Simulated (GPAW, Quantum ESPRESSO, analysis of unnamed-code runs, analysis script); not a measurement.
**SnO2 (P4_2/mnm):Nb_Sn, transition levels from a 72-atom cell (GPAW)**

Aim: transition levels and formation energies of Nb_Sn in SnO2 (P4_2/mnm), from a cell of 72 host atoms with 1 Sn taken out and 1 Nb put in.

Calculated with GPAW 26.7.0; GPAW plane-wave PAW DFT, PBEsol.

## 1. The starting structure

The cell holds 72 atoms: 23 Sn, 48 O and 1 Nb. Cell: a = 9.545 Å, b = 9.545 Å, c = 9.642 Å, α = 90.0°, β = 90.0°, γ = 90.0°. It derives from SnO2 (space group P4_2/mnm). Nearest the centre at fractional (0.500, 0.500, 0.667): Nb68 at 0.00 Å, O71 at 2.07 Å, O18 at 2.07 Å, O34 at 2.07 Å, O51 at 2.07 Å, O28 at 2.07 Å, O45 at 2.07 Å, Sn56 at 3.21 Å.

Coordinates:

```xyz
72
Lattice="9.5451 0.0000 0.0000 0.0000 9.5451 0.0000 0.0000 0.0000 9.6416" Properties=species:S:1:pos:R:3 pbc="T T T"
Sn    2.3863    2.3863    1.6069
Sn    0.0000    0.0000    0.0000
O     0.9235    3.8491    1.6069
O     3.8491    0.9235    1.6069
O     1.4624    1.4624    0.0000
O     3.3102    3.3102    0.0000
Sn    2.3863    2.3863    4.8208
Sn    0.0000    0.0000    3.2139
O     0.9235    3.8491    4.8208
O     3.8491    0.9235    4.8208
O     1.4624    1.4624    3.2139
O     3.3102    3.3102    3.2139
Sn    2.3863    2.3863    8.0347
Sn    0.0000    0.0000    6.4278
O     0.9235    3.8491    8.0347
O     3.8491    0.9235    8.0347
O     1.4624    1.4624    6.4278
O     3.3102    3.3102    6.4278
Sn    2.3863    7.1588    1.6069
Sn    0.0000    4.7726    0.0000
O     0.9235    8.6216    1.6069
O     3.8491    5.6960    1.6069
O     1.4624    6.2349    0.0000
O     3.3102    8.0827    0.0000
Sn    2.3863    7.1588    4.8208
Sn    0.0000    4.7726    3.2139
O     0.9235    8.6216    4.8208
O     3.8491    5.6960    4.8208
O     1.4624    6.2349    3.2139
O     3.3102    8.0827    3.2139
Sn    2.3863    7.1588    8.0347
Sn    0.0000    4.7726    6.4278
O     0.9235    8.6216    8.0347
O     3.8491    5.6960    8.0347
O     1.4624    6.2349    6.4278
O     3.3102    8.0827    6.4278
Sn    7.1588    2.3863    1.6069
Sn    4.7726    0.0000    0.0000
O     5.6960    3.8491    1.6069
O     8.6216    0.9235    1.6069
O     6.2349    1.4624    0.0000
O     8.0827    3.3102    0.0000
Sn    7.1588    2.3863    4.8208
Sn    4.7726    0.0000    3.2139
O     5.6960    3.8491    4.8208
O     8.6216    0.9235    4.8208
O     6.2349    1.4624    3.2139
O     8.0827    3.3102    3.2139
Sn    7.1588    2.3863    8.0347
Sn    4.7726    0.0000    6.4278
O     5.6960    3.8491    8.0347
O     8.6216    0.9235    8.0347
O     6.2349    1.4624    6.4278
O     8.0827    3.3102    6.4278
Sn    7.1588    7.1588    1.6069
Sn    4.7726    4.7726    0.0000
O     5.6960    8.6216    1.6069
O     8.6216    5.6960    1.6069
O     6.2349    6.2349    0.0000
O     8.0827    8.0827    0.0000
Sn    7.1588    7.1588    4.8208
Sn    4.7726    4.7726    3.2139
O     5.6960    8.6216    4.8208
O     8.6216    5.6960    4.8208
O     6.2349    6.2349    3.2139
O     8.0827    8.0827    3.2139
Sn    7.1588    7.1588    8.0347
Nb    4.7726    4.7726    6.4278
O     5.6960    8.6216    8.0347
O     8.6216    5.6960    8.0347
O     6.2349    6.2349    6.4278
O     8.0827    8.0827    6.4278
```

The host's dielectric constants go in as inputs: (4.58, 4.58, 4.84) along x, y and z for the electrons alone, (13.34, 13.34, 10.15) along x, y and z with the ions, from a response run on this crystal (DFPT, PBEsol, ph.x of Quantum ESPRESSO) at that run's own cell.

The cell's shortest repeat is 9.5 Å.

## 2. GPAW: the charge states

Each charge needs its own total energy at its own relaxed structure. GPAW starts from the structures that Quantum ESPRESSO relaxed in the same cell. A uniform background keeps charged cells neutral.

Method: GPAW plane-wave PAW DFT, PBEsol. One state in full; the table below says how the others differ.

File run.py:

```python
import numpy as np
from ase.io import read, write
from ase.parallel import parprint, world
from gpaw import GPAW, PW
from gpaw import setup_paths
from ase.optimize import BFGS

setup_paths.insert(0, '.')
atoms = read('POSCAR')
calc = GPAW(mode=PW(550),
            xc='PBEsol',
            kpts=[[0.25, 0.25, 0.25]],
            charge=1,
            occupations={'name': 'fermi-dirac', 'width': 0.001},
            nbands=319,
            convergence={'density': 1e-05, 'forces': 0.001},
            maxiter=150,
            symmetry='off',
            txt='gpaw.txt')
atoms.calc = calc
opt = BFGS(atoms, trajectory='relax.traj', logfile='-')
done = opt.run(fmax=0.025, steps=80)
parprint('Converged:', done)
energy = atoms.get_potential_energy()
forces = atoms.get_forces()
parprint(f'Energy: {energy:.6f} eV, largest force {np.linalg.norm(forces, axis=1).max():.4f} eV/A')
calc.write('gs.gpw')
write('final.xyz', atoms)
for s in range(calc.get_number_of_spins()):
    parprint('Levels (eV), spin', s, calc.get_eigenvalues(kpt=0, spin=s)[-16:].round(3))
field = calc.get_electrostatic_potential()
if world.rank == 0:
    np.save('potential.npy', field)
field = calc.get_pseudo_density()
if world.rank == 0:
    np.save('density.npy', field)
```

File POSCAR:

```
Sn O  Sn O  Sn O  Sn O  Sn O  Sn O  Sn O  Sn O  Sn O  Sn O  Sn O  Sn Nb O 
 1.0000000000000000
     9.5451098353397530    0.0000000000000000    0.0000000000000000
     0.0000000000000000    9.5451098353397530    0.0000000000000000
     0.0000000000000000    0.0000000000000000    9.6416253867958535
 Sn  O   Sn  O   Sn  O   Sn  O   Sn  O   Sn  O   Sn  O   Sn  O   Sn  O   Sn  O   Sn  O   Sn  Nb  O  
   2   4   2   4   2   4   2   4   2   4   2   4   2   4   2   4   2   4   2   4   2   4   1   1   4
Direct
  0.2507187278782214  0.2506763053190512  0.1665636239609816
  0.0000057485411607 -0.0003140973257365  0.0004458085376502
[... 15 atom lines left out ...]
  0.3502437285136452  0.3512215841696428  0.6663786484089504
[... 9 atom lines left out ...]
  0.4053336841457820  0.5948265452513947  0.5079542719537956
[... 5 atom lines left out ...]
  0.4049542650318106  0.5944898069271427  0.8249409425966606
  0.1531295984538804  0.6532018820634043  0.6665304380462508
  0.3464936398784804  0.8469367650994819  0.6665269285093439
[... 8 atom lines left out ...]
  0.5948090143325216  0.4051014621881171  0.5083051470115778
[... 5 atom lines left out ...]
  0.5945086780230466  0.4046407565776291  0.8246467882417458
[... 2 atom lines left out ...]
  0.8470881048653399  0.3463822944054679  0.6666079426820120
[... 1 atom line left out ...]
  0.4999656962159293  0.4996436579821378  0.0003443505612867
[... 5 atom lines left out ...]
  0.5000456257581354  0.4996032755205984  0.3325270220578160
[... 5 atom lines left out ...]
  0.4995830668579772  0.4999994481285777  0.6665055914110197
[... 2 atom lines left out ...]
  0.6489452768538073  0.6488270743771145  0.6666157141302076
  0.8459430296227305  0.8459592979829341  0.6665117003847807
```

Run with:

```bash
> gpaw-setup -f PBEsol Nb O Sn
> OMP_NUM_THREADS=1 mpirun -n 8 gpaw python run.py > stdout
```

The program printed:

```text
[shortened: banners, details of potentials and solvers, and blank lines are left out]
Input parameters:
  mode=PW(ecut=550.0),
  charge=1,
  convergence={'density': 1e-05, 'forces': 0.001},
  kpts=KPoints(kpts=array([[0.25, 0.25, 0.25]])),
  maxiter=150,
  nbands=319,
  occupations=Occupations(name='fermi-dirac', width=0.001),
  symmetry=Symmetry(point_group=False, time_reversal=False),
  xc=XC(name='PBEsol')
       .-----------Sn---------.
      /|      O               |
     / |O           O         |
    /  | O Sn       O  Sn  Sn |
   /   |   O      Sn   O O    Sn
  /    |      O  O        O   |
 *    O|O        O  O         |
 |  Sn |Sn On  Nb   SnO       |
 |     |   O  O   Sn   OnO    Sn
 |   O |      O  O        O   |
 |    O|O           O         |
 |     |Sn O   Sn   SnO    Sn |
 |     Sn--On-O--------OnO----.
 |   O/          O        O  /
 |   /O Sn       O          /
 |  /      O   Sn   SnO    /
 |/  O                   /
Atoms  # Å, Bohr magnetons
|    | symbol |         x |         y |         z |    initial magnetic moments |
|  0 |     Sn |  2.393138 |  2.392733 |  1.605944 | ( 0.0000,  0.0000,  0.0000) |
[...]
Unit cell  # Å
| periodic |        x |        y |        z |  lengths |    angles |
|      yes | 9.545110 | 0.000000 | 0.000000 | 9.545110 | 90.000000 |
|      yes | 0.000000 | 9.545110 | 0.000000 | 9.545110 | 90.000000 |
|      yes | 0.000000 | 0.000000 | 9.641625 | 9.641625 | 90.000000 |
Number of symmetries: 1
|   | kind |            matrix            |
| 0 |  E   |  1, 0, 0,  0, 1, 0,  0, 0, 1 |
BZ-sampling:
  Number of BZ points: 1
  Number of IBZ points: 1
[...]
|iter:   2| | -553.967924 | -0.64 | -0.87 |      |
|iter:   3| | -500.785175 | +0.35 | -0.93 |      |
|iter:   4| | -501.912209 | -0.73 | -1.46 |      |
[...]
|iter:  16| | -502.219295c| -6.84 | -5.67c|      |
|iter:  17| | -502.219296c| -7.19 | -5.72c|      |
|iter:  18| | -502.219297c| -7.58c| -6.06c|      |
|iter:  19| | -502.219297c| -7.68c| -6.20c|-4.14c|
Converged in 19 steps
[...]
Energy contributions relative to reference atoms: (reference = -4064004.801895)
Energy contributions:
  Kinetic:         627.017071
  Coulomb:        -576.569813
  Zero:             -3.113721
  External:          0.000000
  Xc:             -549.552834
  Entropy:          -0.000000
[...]
Free energy:    -502.219297
  Extrapolated:   -502.219297
[...]
Fermi level: 5.595
[...]
| band index |      eig [eV] | occ [0-2] |
|          0 |       -49.662 |     2.000 |
[...]
Gap: 2.293 eV
[...]
Forces  # eV/Ang
|        x |        y |        z |
| -0.01919 | -0.02196 | -0.00055 |  # Sn   0
[...]
SCF iterations
|iter     | |      energy | eigst |  dens |force |
[...]
Converged in 9 steps
[...]
Energy contributions relative to reference atoms: (reference = -4064004.801895)
Energy contributions:
  Kinetic:         627.806203
  Coulomb:        -577.229613
  Zero:             -3.119392
  External:          0.000000
  Xc:             -549.677546
  Entropy:          -0.000000
[...]
Free energy:    -502.220347
  Extrapolated:   -502.220347
[...]
Fermi level: 5.595
[...]
| band index |      eig [eV] | occ [0-2] |
|          0 |       -49.642 |     2.000 |
[...]
Gap: 2.296 eV
[...]
Forces  # eV/Ang
|        x |        y |        z |
| -0.00202 | -0.00376 |  0.00014 |  # Sn   0
[key lines of the parts left out:]
dipole moment: (129.839938, 192.181363, 109.466462)  # |e|*Ang
```

The job ended after 3.3 min (8 MPI ranks of Arm Neoverse V2, shared host; peak memory 3.3 GiB; 26 min of CPU time).

The runs, on 8 MPI ranks of Arm Neoverse V2, shared host:

| charge | moment held (μB) | k-points | occupations | outcome | force calls | largest force component (eV/Å) | time |
| --- | --- | --- | --- | --- | --- | --- | --- |
| +1 | no spin | one point at (¼, ¼, ¼) | 0.001 eV wide | converged | 3 | 0.024 | 3.3 min |
| 0 | 1 | one point at (¼, ¼, ¼) | 0.001 eV wide | converged | 3 | 0.020 | 6.6 min |

## 3. Corrections and levels

A charged cell interacts with its periodic copies and the background. The energy of a point charge, screened by the host's static dielectric constant, removes the leading part. The potential at far atoms (Gaussian weight of 0.7 Å), less the host's and less the model's, gives a shift, which enters times the charge.

The host is the defect-free supercell at the same k-points; band edges come from the unit cell, dense mesh. Chemical potentials: Nb (bcc), O (O2 molecule) and Sn (alpha-Sn (diamond)), in the same program.

GPAW, by state, in eV:

| charge | moment (μB) | energy over the host, electrons at the valence top | point-charge term | shift at far sites | its spread | correction |
| --- | --- | --- | --- | --- | --- | --- |
| +1 | 0 | -11.268 | 0.174 | -0.021 | 0.038 | 0.153 |
| 0 | 1 | -9.146 | 0.000 | 0.062 | 0.042 | 0.000 |

Potentials at atomic sites for charge +1, some of the atoms:

| atom | distance from the model charge, at the starting site (Å) | potential less the host's (eV) | point-charge model (eV) |
| --- | --- | --- | --- |
| O51 | 1.988 | -0.324 | -0.234 |
| O18 | 2.015 | -0.161 | -0.279 |
| O54 | 3.624 | 0.022 | -0.037 |
| Sn7 | 3.751 | 0.013 | -0.008 |
| O59 | 3.793 | -0.026 | 0.019 |
| O63 | 4.256 | 0.052 | 0.008 |
| O64 | 4.259 | 0.051 | 0.008 |
| Sn32 | 4.772 | 0.077 | -0.009 |
| O48 | 4.819 | 0.062 | 0.056 |
| O39 | 4.993 | -0.053 | 0.053 |
| O33 | 5.683 | -0.029 | 0.057 |
| Sn20 | 5.752 | 0.090 | 0.062 |
| Sn19 | 5.883 | 0.075 | 0.079 |
| O3 | 6.235 | 0.084 | 0.081 |
| Sn8 | 7.476 | 0.073 | 0.090 |

Levels between the charges obtained, the lowest state of each, in eV from the valence top:

| level | corrected | uncorrected |
| --- | --- | --- |
| (+1/0) | 1.969 | 2.122 |

Limit set by the element alone; other compounds of these elements are not counted. Chemical potentials from the elements' reference states: O 0.00 eV, Sn -5.32 eV, Nb 0.00 eV. Formation energy by charge state (O-rich; gap 0.92 eV):

| charge | at valence top (eV) | at conduction bottom (eV) | correction included (eV) |
| --- | --- | --- | --- |
| +1 | -9.80 | -8.88 | 0.15 |
| 0 | -7.83 | -7.83 | 0.00 |

(Fermi level (eV), lowest formation energy (eV)): (0.00, -9.80), (0.08, -9.71), (0.17, -9.63), (0.25, -9.55), (0.33, -9.46), (0.42, -9.38), (0.50, -9.30), (0.58, -9.21), (0.67, -9.13), (0.75, -9.05), (0.84, -8.96), (0.92, -8.88)

Limit set by the element alone; other compounds of these elements are not counted. Chemical potentials from the elements' reference states: Sn 0.00 eV, O -2.66 eV, Nb 0.00 eV. Formation energy by charge state (Sn-rich; gap 0.92 eV):

| charge | at valence top (eV) | at conduction bottom (eV) | correction included (eV) |
| --- | --- | --- | --- |
| +1 | -4.48 | -3.56 | 0.15 |
| 0 | -2.51 | -2.51 | 0.00 |

| Fermi level (eV) | lowest formation energy (eV) |
| --- | --- |
| 0.00 | -4.48 |
| 0.08 | -4.39 |
| 0.17 | -4.31 |
| 0.25 | -4.22 |
| 0.33 | -4.14 |
| 0.42 | -4.06 |
| 0.50 | -3.97 |
| 0.58 | -3.89 |
| 0.67 | -3.81 |
| 0.75 | -3.72 |
| 0.84 | -3.64 |
| 0.92 | -3.56 |

## 4. Summary of results

```json
{
 "gap of the host": "0.92 eV",
 "formation energy at charge plus 1, Fermi level at the valence top, the exchanged atoms from their elements": "-4.48 eV"
}
```

What this shows: With GPAW, Nb_Sn has no stable level inside the gap between charges 0 and +1 (the lowest state changes at (+1/0) 1.97 eV), in a gap of 0.92 eV. The largest correction, 0.153 eV at charge +1, is 0.174 eV from the point charge and -0.021 eV from the shift. Of the steps between neighbouring charges, (+1/0) (1.97 eV) lies outside the gap. Where such a step puts a carrier into a host band, it costs more at these k-points than at the band edge (no band-filling term is applied), and its value means little; where the carrier stays bound, the too small gap or a large relaxation puts the step outside. At charge 0 the farther half of the atoms holds 51 % of the site moments, so the unpaired carrier is spread over the cell. At charge 0 the highest filled level, taken at these k-points, reaches the height of the host's conduction bottom or passes it, so a bound state there is at best a resonance with the band. Under O-rich conditions the lowest formation energy of the charges run is negative for Fermi levels from 0.00 to 0.92 eV. Under Sn-rich conditions the lowest formation energy of the charges run is negative for Fermi levels from 0.00 to 0.92 eV. The foreign element is taken from its own standard phase; compounds that it forms with the host's elements would lower its chemical potential, for oxides and fluorides by several eV, and raise these energies as much, so the negative values may come from the reference alone. Where the chemical potentials rest on the O2 molecule, as in the limit rich in that element, it is taken at 0 K, with no correction of the binding and no zero-point energy. Keep in mind: one k-point off the zone centre stands for the whole zone; PBEsol makes the gap too small and tends to spread out bound carriers; spin–orbit coupling, which can matter with heavy atoms, is left out.

[Logs are printed without paths, hosts, clocks, repeated set-up lines and the standing remarks that a program may print on its own settings, such as how far it seeks lower states.]

[Hosts, paths, dates, database ids (printed as entryN), source tags and the programs' standing remarks are cut or masked in the printed files.]

[Where a table of states has a column of steps, it counts the stored structures, which are thinned; the runs took as many ionic steps or more.]

[For some hosts the program warned that the k-mesh of the response run may be too coarse for force constants and the static dielectric constant; such warnings are not shown here.]

[This study's Quantum ESPRESSO runs used version 7.5.]
